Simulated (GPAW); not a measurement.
Two runs on MgF2 (Sellaite).

```xyz
6
Lattice="4.6250 0.0000 0.0000 0.0000 4.6250 0.0000 0.0000 0.0000 3.0520" Properties=species:S:1:pos:R:3 pbc="T T T"
Mg    0.0000    0.0000    0.0000
Mg    2.3125    2.3125    1.5260
F     1.4014    1.4014    0.0000
F     0.9111    3.7139    1.5260
F     3.2236    3.2236    0.0000
F     3.7139    0.9111    1.5260
```

The cell and positions come from the Crystallography Open Database and are kept as given unless a step says otherwise.

The first (GPAW, G0W0 on LDA, PAW, 4×4×6 mesh, 148 bands, screening to 100 eV, Godby-Needs plasmon pole) moved the gap on the mesh from 6.77 eV to 11.11 eV.

**Question.** What gap does the second give (GPAW, G0W0 with rALDA vertex on LDA, PAW, 4×4×6 mesh, 68 bands, screening to 60 eV, Godby-Needs plasmon pole)?

11.67 eV, that is +0.56 eV from the first. 

These stock PAW sets were not made for GW.

In the G0W0 with rALDA vertex run levels were corrected at 1 k point alone, so a gap called «on the mesh» is the least over those, and an edge elsewhere would be missed.

Measured cost of this study's runs, whether or not they are used above (GPAW, LDA, MgF2, 6 atoms, k-mesh 4×4×6, cutoff 600 eV), all on 4 MPI ranks of Arm Neoverse V2, shared host:

| run | bands | screening cutoff | frequencies | wall time |
| --- | --- | --- | --- | --- |
| states at fixed density | 158 | – | – | 74 s |
| GW | 148 | 100 eV | plasmon pole | 9.5 min |
| GW | 68 | 60 eV | plasmon pole | 2.6 min |

Each time is that of one step. Some steps read the files of earlier runs, which need not all be listed here.

[Paths, hosts, dates, memory and timing lines, banners, echoed tables and standing remarks are left out of the program output.]

[Logs are printed without paths, hosts, clocks, repeated set-up lines and the standing remarks that a program may print on its own settings, such as how far it seeks lower states.]

[Runs of the session that timed out or met a known fault of the program may be left out.]

[Hosts, paths, dates, database ids (printed as entryN), source tags and the programs' standing remarks are cut or masked in the printed files.]
